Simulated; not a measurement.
## hypothetical NaVBr3: parallel and opposed starts

Wanted: the moments of hypothetical NaVBr3 and the energy of each order that was tried.

Main program and level: unnamed code; LDA with U = 2.56 eV on V d; plane-wave spin-polarised DFT, collinear, default PAW files, relaxation of atoms and cell.

### Step 1. Set-up

Symmetry: Pm-3m, No. 221, cubic system. Conventional cell: a = 4.193 Å, b = 4.193 Å, c = 4.193 Å, α = 90.00°, β = 90.00°, γ = 90.00°. Nearest to Na lie 12 Br at 2.96 Å. V has 6 Br at 2.10 Å nearest. Br has 2 V at 2.10 Å and 4 Na at 2.96 Å nearest. invented: RbMnF3 (Pm-3m) with Br for F, V for Mn, Na for Rb. Farther neighbours and most contacts between anions are not listed.

### Step 2. Coarse relaxation

Cell and atoms are relaxed together, until forces and stress fall under their thresholds.

File input.yaml:

```yaml
crystal:
  lattice:
    - [4.192807, 0.0, 0.0]
    - [0.0, 4.192807, 0.0]
    - [0.0, 0.0, 4.192807]
  atoms:
    - { symbol: Na, position: [0.0, 0.0, 0.0] }
    - { symbol: V, position: [0.5, 0.5, 0.5], spin: 2.0 }
    - { symbol: Br, position: [0.5, 0.0, 0.5] }
    - { symbol: Br, position: [0.5, 0.5, 0.0] }
    - { symbol: Br, position: [0.0, 0.5, 0.5] }
magnetization:
  spin_polarized: true
kpoints:
  mp_grid: { grid: [6, 6, 6] }
hamiltonian:
  xc: lda
  hubbard: { sites: [{ species: V, l: d, u_eff: 2.56 }] }
scf:
  occupations: { method: fermi_dirac, width: 0.05 }
  lower_state_search: "off"
relax:
  adjacent_minimum: "off"
  f_tol: 0.05
  max_steps: 40
  cell: { stress_tol: 0.5 }
```

Command:

```bash
$ dft run input.yaml --threads 2 --pin off --max-ram 5120MiB --backend cpu --events-out ev --progress --plain --runs-dir out
```

Numbers of over 12 decimals in the logs are rounded to 6 here.

What it wrote:

```text
Na: projections on atomic orbitals take those of the free atom [He] 2s2 2p6 3s1, of charge +0.00 (hamiltonian.pseudopotentials.projection_atoms); the dataset's partial waves leave at most 1.8e-8 of an orbital's norm unspanned inside its sphere
V: projections on atomic orbitals take those of the free atom [Ne] 3s2 3p6 3d3 4s2, of charge +0.00 (hamiltonian.pseudopotentials.projection_atoms); the dataset's partial waves leave at most 5.8e-7 of an orbital's norm unspanned inside its sphere
Br: projections on atomic orbitals take those of the free atom [Ar 3d10] 4s2 4p5, of charge +0.00 (hamiltonian.pseudopotentials.projection_atoms); the dataset's partial waves leave at most 2.8e-6 of an orbital's norm unspanned inside its sphere
Engine: dft, aarch64-unknown-linux-gnu
Pseudopotentials: kind: paw
Pseudopotential: Na, paw, valence charge 9, recommended cutoff 420 eV (normal), Na.paw
Pseudopotential: V, paw, valence charge 13, recommended cutoff 420 eV (normal), V.paw
Pseudopotential: Br, paw, valence charge 7, recommended cutoff 420 eV (normal), Br.paw
Functional definition: SPW92
  exchange = slater_x
  correlation = pw_c
Crystal: 5 atoms, lattice volume = 73.708 Å³
Basis set: ecut = 420 eV, 1419 PW (Γ)
Bands: 28, of which v1, the nominal top of the filled ones, is band 22 counted from 1 (21 counted from 0)
Symmetry: 48 space group operations
Space group: Pm-3m (ITA 221), of the structure as read, at distance tolerance 4.2e-5 Å
Magnetic group: BNS 221.92 (UNI 1594), of the structure as read, at distance tolerance 4.2e-5 Å
k-points: 20 of 216
Non-local potential: Na, projectors of the file, l = 0: 3, l = 1: 2, l = 2: 1
Non-local potential: V, projectors of the file, l = 0: 3, l = 1: 2, l = 2: 3, l = 3: 1
Non-local potential: Br, projectors of the file, l = 0: 2, l = 1: 2, l = 2: 2
PAW form: soft (Blöchl's): semilocal exchange-correlation on the pseudo side does not see the compensation charge
PAW frozen core: Na, regenerated for the run's functional, and the local potential with it (the file was generated under x = pbe(κ = 0.804, μ = 0.219515), c = pbe(β = 0.066725))
PAW frozen core: V, regenerated for the run's functional, and the local potential with it (the file was generated under x = pbe(κ = 0.804, μ = 0.219515), c = pbe(β = 0.066725))
PAW frozen core: Br, regenerated for the run's functional, and the local potential with it (the file was generated under x = pbe(κ = 0.804, μ = 0.219515), c = pbe(β = 0.066725))
PAW one-centre angular grid: Na, 110 points (default); XC on 64 Gauss nodes
PAW one-centre angular grid: V, 590 points (default); XC on 64 Gauss nodes
PAW one-centre angular grid: Br, 110 points (default); XC on 64 Gauss nodes
Initial density: superposition of atomic densities (chi_scale 0.1, normalization cell, long waves kept (reshape's long-wave potential 0.00 eV rms))
Starting moments: Σ|m| = 2 μB on 1 of 5 sites
Initial wavefunctions: pseudopotential atomic-orbital guess
Functional: x = slater, c = lda
SCF iter   1: F=—  HF=-12407.845565 eV  |F-HF|=—  |Δ(HF+E_count)|=         —  Δρ=1.20e-1 (↑1.20e-1 ↓9.59e-2)  dr2=4.76e1  dr2_m=1.90e-1  M=2.755 μB ∫|m|=2.783 μB  β_m=1.00  ethr=3.10e-3  ⟨swp⟩=7.4  Hψ=5474  notcnv=0
preconditioner: auto → Kerker (q_TF=auto, 2.494 Å⁻¹)  [metal: Δε(μ)=0.038 eV  Ē_g=10.866 eV  σ=0.050 eV  W_gap=0.18  n_scr=18 (ndim 8)  ℏωp=22.5 eV  f_vac=0.000  D(μ)=4.51/eV (n_scr^D=32)]
spin=Collinear: Kerker preconditioning applied to the charge; magnetization (m = ρ↑ − ρ↓) channel mixes plain (no charge-response kernel on spin).
SCF iter   2: F=—  HF=-12402.816362 eV  |F-HF|=—  |Δ(HF+E_count)|=    5.03e0  Δρ=2.79e-2 (↑2.79e-2 ↓2.11e-2)  dr2=2.19e0  dr2_m=7.56e-2  M=2.352 μB ∫|m|=2.397 μB  β_m=0.30  ethr=3.10e-3  ⟨swp⟩=3.9  Hψ=2976  notcnv=0  defer=25
[...]
relax step   4: F+E_penalty+E_count = -12410.90648244 eV  Δ(F+E_penalty+E_count) = -1.326e0 eV  max|allowed force component| = 3.570e-30 eV/Å  Δτ_max = 0.0000 Å  P = +8.773 GPa  Ω = 111.124 Å³  energy of the carried Pulay correction = -1.173e-2 eV  (7 SCF iters, dr2 threshold 5.00e-7 eV, accepted)
[...]
relax step   6: F+E_penalty+E_count = -12411.21058366 eV  Δ(F+E_penalty+E_count) = -7.874e-3 eV  max|allowed force component| = 2.351e-29 eV/Å  Δτ_max = 0.0000 Å  P = +0.061 GPa  Ω = 122.836 Å³  energy of the carried Pulay correction = -1.450e-2 eV  (6 SCF iters, dr2 threshold 5.00e-7 eV, accepted)
[...]
relax step   8: F+E_penalty+E_count = -12411.66463333 eV  Δ(F+E_penalty+E_count) = -1.051e-1 eV  max|allowed force component| = 2.643e-29 eV/Å  Δτ_max = 0.0000 Å  P = +1.561 GPa  Ω = 129.109 Å³  energy of the carried Pulay correction = -1.470e-3 eV  (7 SCF iters, dr2 threshold 5.00e-7 eV, accepted)
[...]
relax step  10: F+E_penalty+E_count = -12411.68929284 eV  Δ(F+E_penalty+E_count) = -2.525e-3 eV  max|allowed force component| = 2.051e-29 eV/Å  Δτ_max = 0.0000 Å  P = -0.111 GPa  Ω = 134.581 Å³  stress off target by 1.11e-1 GPa  SCF on the basis re-selected at this cell (its energy is not comparable with the rows above)  (5 SCF iters)
basis re-selected at this cell: Δ(F+E_penalty+E_count) = -2.525e-3 eV, ΔP = -0.019 GPa vs the last step (what re-selecting the basis moved, of the pressure what is left beyond the Pulay correction that the steps carried, after the strain that the cell walked since its last selection, with what the two solves' SCF thresholds leave and, on support functions, any second-order correction that the steps lacked; it is no m [...]
SCF converged after 5 iterations
Magnetization: 3.0000 μB (23.0000 up, 20.0000 down)
Absolute magnetization: 3.0904 μB (∫|ρ↑−ρ↓|, with the PAW one-centre terms)
Spin contamination: 0.0116 ħ² per cell (⟨S²⟩ above its minimum at these occupations)
Per-site moments (μB) at R_I (Å): [(0.00771373, 1.494756), (2.488792, 1.056952), (0.0031912, 1.056952), (0.0031912, 1.056952), (0.0031912, 1.056952)]
Free energy (F): -12411.689293 eV
Harris-Foulkes:  -12411.689293 eV  (|F-HF|=8.39e-10)
Internal energy: -12411.689293 eV  (E = F + TS)
E sigma→0 (E₀):  -12411.689293 eV
Entropy (-TS):   -0.000000 eV (-0.000 meV/atom)
Fermi energy:    5.010526 eV
--- Per-component energies (eV) ---
  E_band       = -554.694585
  E_kinetic    = 859.488063
  E_local      = -3817.152415  (includes V_loc(G=0)·N_el)
  E_nonlocal   = 298.253262
  E_hartree    = 1458.569485
  E_xc         = -950.552500
  E_vxc        = -528.173112  (∫ρ·V_xc dr)
  E_hubbard    = 0.899797  (on-site DFT+U / exact-exchange correction)
  E_vhub       = -2.986468  (the Hubbard potential's part of the band-sum identity)
  E_paw        = -7792.551531  (= ΣΔE_a)
  E_vpaw       = -281.261701  (= ΣTr[D̂ρ^β])
  E_aug_tail   = 0.000148  (compensation charges beyond the density's cutoff)
  E_ewald      = -2469.750175
  E_core_change = 1.106574  (= ΣΔE_core)
  E_smearing   = -0.000000  (= −TS)
  E_closure    = 0.000000  (closes the sum)
  Σ components = -12411.689293   (vs F -12411.689293, Δ=0.00e0)
--- Forces (eV/Å), atoms counted from 1 ---
  atom   1  Na     0.00000000    -0.00000000     0.00000000
  atom   2  V      0.00000000     0.00000000    -0.00000000
  atom   3  Br    -0.00000000     0.00000000     0.00000000
  atom   4  Br    -0.00000000     0.00000000     0.00000000
  atom   5  Br     0.00000000    -0.00000000     0.00000000
  max |Σ_I F_I| component: 2.37e-29 eV/Å
--- Stress (GPa, compression-positive) ---
       -0.111417       0.000000       0.000000
        0.000000      -0.111417       0.000000
        0.000000       0.000000      -0.111417
  P = ⅓ Tr σ = -0.1114 GPa (-1.114 kbar)
Occupation matrices written to <dir>
--- Relaxed structure (8 steps of the walk, 8 accepted, 2 SCFs on fresh bases) ---
  F+E_penalty+E_count = -12411.68929284 eV   max|allowed force component| = 2.051e-29 eV/Å   (the final SCF, on the basis selected at the relaxed cell)
  cell:  # Å, volume = 134.5811 Å³
    - [5.124616, 0, 0]
    - [0, 5.124616, 0]
    - [0, 0, 5.124616]
  atoms:
    - { symbol: Na, position: [0, 0, 0] }
    - { symbol: V, position: [0.5, 0.5, 0.5] }
    - { symbol: Br, position: [0.5, 0, 0.5] }
    - { symbol: Br, position: [0.5, 0.5, 0] }
    - { symbol: Br, position: [0, 0.5, 0.5] }
```

Wall time 33 s (2 threads of Arm Neoverse V1, shared host); peak memory 0.51 GiB.

Step by step:

```csv
step,energy less that of the first step (eV),largest force component (eV/Å),pressure (GPa),volume (Å³)
1,0.0000,0.0000,84.59,73.71
2,-4.5721,0.0000,47.35,85.12
3,-7.2428,0.0000,23.83,97.55
4,-8.5686,0.0000,8.77,111.12
5,-8.8648,0.0000,1.33,120.91
6,-8.8727,0.0000,0.06,122.84
7*,-9.2217,0.0000,3.99,122.84
8,-9.3267,0.0000,1.56,129.11
9,-9.3489,0.0000,-0.09,134.58
10*,-9.3514,0.0000,-0.11,134.58
```

Relaxation steps marked * repeat the geometry before them on a plane-wave basis chosen anew for their cell, so energy and pressure can jump there.

The run keeps the 48 symmetry operations that it works with, so distortions that break them were not tested.

```csv
cell as run,before,after,change
a (Å),4.193,5.125,+22.2 %
b (Å),4.193,5.125,+22.2 %
c (Å),4.193,5.125,+22.2 %
volume (Å³/atom),14.74,26.92,+82.6 %
```

Final coordinates:

```cif
data_structure
_symmetry_space_group_name_H-M 'P 1'
_symmetry_Int_Tables_number 1
_cell_length_a 5.1246
_cell_length_b 5.1246
_cell_length_c 5.1246
_cell_angle_alpha 90.000
_cell_angle_beta 90.000
_cell_angle_gamma 90.000
_cell_volume 134.58
loop_
_atom_site_label
_atom_site_type_symbol
_atom_site_fract_x
_atom_site_fract_y
_atom_site_fract_z
_atom_site_occupancy
Na1 Na 0.00000 0.00000 0.00000 1
V2 V 0.50000 0.50000 0.50000 1
Br3 Br 0.50000 0.00000 0.50000 1
Br4 Br 0.50000 0.50000 0.00000 1
Br5 Br 0.00000 0.50000 0.50000 1
```

The relaxation ends with a pressure of -0.11 GPa.

### Step 3. Relaxing the structure

This relaxation starts from the cell in which the run before ended, with a plane-wave basis chosen for that cell.

input.yaml, the sections that differ from step 2:

```yaml
crystal:
  lattice:
    - [5.1246165, 0.0, 0.0]
    - [0.0, 5.1246165, 0.0]
    - [0.0, 0.0, 5.1246165]
  atoms:
    - { symbol: Na, position: [0.0, 0.0, 0.0] }
    - { symbol: V, position: [0.5, 0.5, 0.5], spin: 2.0 }
    - { symbol: Br, position: [0.5, 0.0, 0.5] }
    - { symbol: Br, position: [0.5, 0.5, 0.0] }
    - { symbol: Br, position: [0.0, 0.5, 0.5] }
relax:
  adjacent_minimum: "off"
  f_tol: 0.01
  max_steps: 60
  cell: {}
# magnetization, kpoints, hamiltonian, scf: as in step 2
```

What it wrote:

```text
[...]
Crystal: 5 atoms, lattice volume = 134.581 Å³
Basis set: ecut = 420 eV, 2601 PW (Γ)
Bands: 28, of which v1, the nominal top of the filled ones, is band 22 counted from 1 (21 counted from 0)
Symmetry: 48 space group operations
[...]
k-points: 20 of 216
[...]
Starting moments: Σ|m| = 2 μB on 1 of 5 sites
[...]
SCF iter   1: F=—  HF=-12415.571989 eV  |F-HF|=—  |Δ(HF+E_count)|=         —  Δρ=1.16e-1 (↑1.16e-1 ↓4.27e-2)  dr2=4.92e1  dr2_m=2.06e0  M=3.752 μB ∫|m|=3.872 μB  β_m=1.00  ethr=3.10e-3  ⟨swp⟩=6.8  Hψ=5016  notcnv=0
[...]
SCF iter  15: F=-12411.689293 eV  HF=-12411.689293 eV  |F-HF|=1.91e-8  |Δ(HF+E_count)|=   2.08e-7  Δρ=3.76e-6 (↑3.76e-6 ↓2.84e-6)  dr2=6.76e-8  dr2_m=8.23e-10  M=3.000 μB ∫|m|=3.097 μB  ethr=2.33e-10  ⟨swp⟩=3.4  Hψ=4064  notcnv=0
SCF 1 converged in 15 iterations: F = -12411.689293 eV  dr2 = 6.76e-8
[...]
relax step   1: F+E_penalty+E_count = -12411.68929282 eV  Δ(F+E_penalty+E_count) = +0.000e0 eV  max|allowed force component| = 5.189e-29 eV/Å  Δτ_max = 0.0000 Å  P = -0.111 GPa  Ω = 134.581 Å³  (15 SCF iters, dr2 threshold 1.00e-7 eV, accepted)
[...]
relax step   2: F+E_penalty+E_count = -12411.68948132 eV  Δ(F+E_penalty+E_count) = -1.885e-4 eV  max|allowed force component| = 4.031e-29 eV/Å  Δτ_max = 0.0000 Å  P = -0.025 GPa  Ω = 134.264 Å³  energy of the carried Pulay correction = +5.323e-5 eV  (5 SCF iters, dr2 threshold 3.10e-8 eV, accepted)
[...]
relax step   3: F+E_penalty+E_count = -12411.68943792 eV  Δ(F+E_penalty+E_count) = +4.340e-5 eV  max|allowed force component| = 4.081e-29 eV/Å  Δτ_max = 0.0000 Å  P = -0.025 GPa  Ω = 134.264 Å³  stress off target by 2.52e-2 GPa  SCF on the basis re-selected at this cell (its energy is not comparable with the rows above)  (6 SCF iters)
basis re-selected at this cell: Δ(F+E_penalty+E_count) = +4.340e-5 eV, ΔP = -0.000 GPa vs the last step (what re-selecting the basis moved, of the pressure what is left beyond the Pulay correction that the steps carried, after the strain that the cell walked since its last selection, with what the two solves' SCF thresholds leave and, on support functions, any second-order correction that the steps lacked; it is no m [...]
SCF converged after 6 iterations
Magnetization: 3.0000 μB (23.0000 up, 20.0000 down)
Absolute magnetization: 3.0899 μB (∫|ρ↑−ρ↓|, with the PAW one-centre terms)
[...]
Per-site moments (μB) at R_I (Å): [(0.00777349, 1.493581), (2.486939, 1.056121), (0.00335852, 1.056121), (0.00335852, 1.056121), (0.00335852, 1.056121)]
Free energy (F): -12411.689438 eV
[...]
Internal energy: -12411.689438 eV  (E = F + TS)
E sigma→0 (E₀):  -12411.689438 eV
Entropy (-TS):   -0.000000 eV (-0.000 meV/atom)
Fermi energy:    5.037955 eV
[...]
--- Stress (GPa, compression-positive) ---
       -0.025241       0.000000      -0.000000
        0.000000      -0.025241      -0.000000
       -0.000000      -0.000000      -0.025241
  P = ⅓ Tr σ = -0.0252 GPa (-0.252 kbar)
Occupation matrices written to <dir>
--- Relaxed structure (2 steps of the walk, 2 accepted, 1 SCFs on fresh bases) ---
[...]
cell:  # Å, volume = 134.2640 Å³
    - [5.120588, 0, 0.0]
    - [0.0, 5.120588, 0]
    - [0.0, 0, 5.120588]
  atoms:
    - { symbol: Na, position: [0, 0, 0] }
    - { symbol: V, position: [0.500000, 0.500000, 0.500000] }
    - { symbol: Br, position: [0.500000, 0, 0.500000] }
    - { symbol: Br, position: [0.500000, 0.500000, 0] }
    - { symbol: Br, position: [0, 0.500000, 0.500000] }
```

Wall time 16 s (2 threads); peak memory 0.5 GiB; 30 s of CPU time.

Little changed from the start: no atom moved by 0.005 Å and no cell edge by 0.1 %.

### Step 4. Run 1 (ferro +)

A self-consistent run from these starting moments shows which magnetic state they lead to.

All moments start parallel, the simplest order.

input.yaml, the sections that differ from step 3:

```yaml
crystal:
  lattice:
    - [5.12058839, 0.0, 0.0]
    - [0.0, 5.12058839, 0.0]
    - [0.0, 0.0, 5.12058839]
  atoms:
    - { symbol: Na, position: [0.0, 0.0, 0.0] }
    - { symbol: V, position: [0.5, 0.5, 0.5], spin: 2.0 }
    - { symbol: Br, position: [0.5, 0.0, 0.5] }
    - { symbol: Br, position: [0.5, 0.5, 0.0] }
    - { symbol: Br, position: [0.0, 0.5, 0.5] }
scf:
  occupations: { method: fermi_dirac, width: 0.05 }
checkpoint:
  write: ground.run
  compress: false
  write_wavefunctions: false
  write_every: 100000
# magnetization, kpoints, hamiltonian: as in step 3
# relax: removed
```

What it wrote:

```text
[...]
Crystal: 5 atoms, lattice volume = 134.264 Å³
Basis set: ecut = 420 eV, 2601 PW (Γ)
Bands: 28, of which v1, the nominal top of the filled ones, is band 22 counted from 1 (21 counted from 0)
Symmetry: 48 space group operations
[...]
k-points: 20 of 216
[...]
Starting moments: Σ|m| = 2 μB on 1 of 5 sites
[...]
SCF iter   1: F=—  HF=-12415.572590 eV  |F-HF|=—  |Δ(HF+E_count)|=         —  Δρ=1.16e-1 (↑1.16e-1 ↓4.28e-2)  dr2=4.92e1  dr2_m=2.05e0  M=3.747 μB ∫|m|=3.867 μB  β_m=1.00  ethr=3.10e-3  ⟨swp⟩=6.8  Hψ=5031  notcnv=0
[...]
SCF iter  15: F=-12411.689438 eV  HF=-12411.689438 eV  |F-HF|=1.89e-8  |Δ(HF+E_count)|=   2.05e-7  Δρ=3.72e-6 (↑3.72e-6 ↓2.84e-6)  dr2=6.69e-8  dr2_m=7.94e-10  M=3.000 μB ∫|m|=3.096 μB  ethr=2.33e-10  ⟨swp⟩=1.6  Hψ=2849  notcnv=0
SCF 1 converged in 15 iterations: F = -12411.689438 eV  dr2 = 6.69e-8
[...]
SCF converged after 15 iterations
Magnetization: 3.0000 μB (23.0000 up, 20.0000 down)
Absolute magnetization: 3.0899 μB (∫|ρ↑−ρ↓|, with the PAW one-centre terms)
[...]
Per-site moments (μB) at R_I (Å): [(0.00777385, 1.493581), (2.486929, 1.056121), (0.00335989, 1.056121), (0.00335989, 1.056121), (0.00335989, 1.056121)]
Free energy (F): -12411.689438 eV
[...]
Internal energy: -12411.689438 eV  (E = F + TS)
E sigma→0 (E₀):  -12411.689438 eV
Entropy (-TS):   -0.000000 eV (-0.000 meV/atom)
Fermi energy:    5.038129 eV
[...]
Occupation matrices written to <dir>
```

The job ended after 7 s (2 threads; peak memory 0.47 GiB).

Site moment by atom:

```csv
atom,site moment (μB)
Na1,0.01
V2,2.49
Br3,0.00
Br4,0.00
Br5,0.00
```

The run ends ferromagnetic, with moments up to 2.49 μB.

(Continued in part 2 of 2.)

[Logs and program files are shortened in this print: banners, set-up blocks, solver, clock and traceback lines can be left out without a mark of their own.]

[Logs are printed without paths, hosts, clocks, repeated set-up lines and the standing remarks that a program may print on its own settings, such as how far it seeks lower states.]

[Hosts, paths, dates, database ids (printed as entryN), source tags and the programs' standing remarks are cut or masked in the printed files.]

[Where a cell is said to come from a database of computed structures, the database is the Materials Project.]
